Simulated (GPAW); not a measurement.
### WS2 (Tungstenite): optical spectrum from first principles

Symmetry: P6_3/mmc, No. 194, hexagonal system. Conventional cell: a = 3.180 Å, b = 3.180 Å, c = 12.500 Å, α = 90.00°, β = 90.00°, γ = 120.00°. Nearest to W lie 6 S at 2.41 Å. Nearest to S lie 3 W at 2.41 Å. Farther neighbours and most contacts between anions are not listed.

```xyz
6
Lattice="3.1800 0.0000 0.0000 -1.5900 2.7540 0.0000 0.0000 0.0000 12.5000" Properties=species:S:1:pos:R:3 pbc="T T T"
W     1.5900    0.9180    9.3750
W     0.0000    1.8360    3.1250
S     1.5900    0.9180    4.6875
S     0.0000    1.8360   10.9375
S     1.5900    0.9180    1.5625
S     0.0000    1.8360    7.8125
```

```yaml
method: DFT, LDA, plane-wave PAW (GPAW data sets), scalar-relativistic, RPA, optical limit
program: GPAW 26.7.0
settings: response mesh 12×12×3, line width 0.15 eV, local field cutoff 50 eV, cutoff 500 eV, RPA kernel
cost: 1 run, 73 s in all on 1 thread of Arm Neoverse V1, shared host (the runs of this entry)
notes: The database entry behind the starting cell differs from later determinations by our own check (an axis about 1.4 % long against later determinations). In this version of GPAW the matrix elements of the optical limit are incomplete, which can lower ε − 1 by up to a tenth where first-row anions or d states rule, and shift it by more in d metals. Excitons and phonon-assisted transitions are missing; LDA gaps are as a rule too small, which pulls the onset down and ε∞ up. Distinct maxima of Im ε, read by a parabola through the highest points, lie at 3.34 eV (16), 4.59 eV (14) and 5.90 eV (9.4) for E ∥ x. Spin-orbit coupling is left out although heavy atoms are present.
electronic_dielectric_constant_eps_infinity_mean_over_x_y_and_z_by_symmetry_where_fewer_were_run_rpa: 10.3
main_peak_of_im_epsilon_first_axis: 3.34 eV
```

At this level (LDA, RPA) WS2 has a mean ε∞ = 10.3 and n = 3.65 at 1550 nm (E ∥ x), and Im ε peaks at 3.3 eV (E ∥ x). Local fields change the static value along x from 13.43 to 12.65 (-6 %).

[Machine, clock and banner lines and Python warnings are left out of the logs.]

[Logs are printed without paths, hosts, clocks, repeated set-up lines and the standing remarks that a program may print on its own settings, such as how far it seeks lower states.]

[Hosts, paths, dates, database ids (printed as entryN), source tags and the programs' standing remarks are cut or masked in the printed files.]
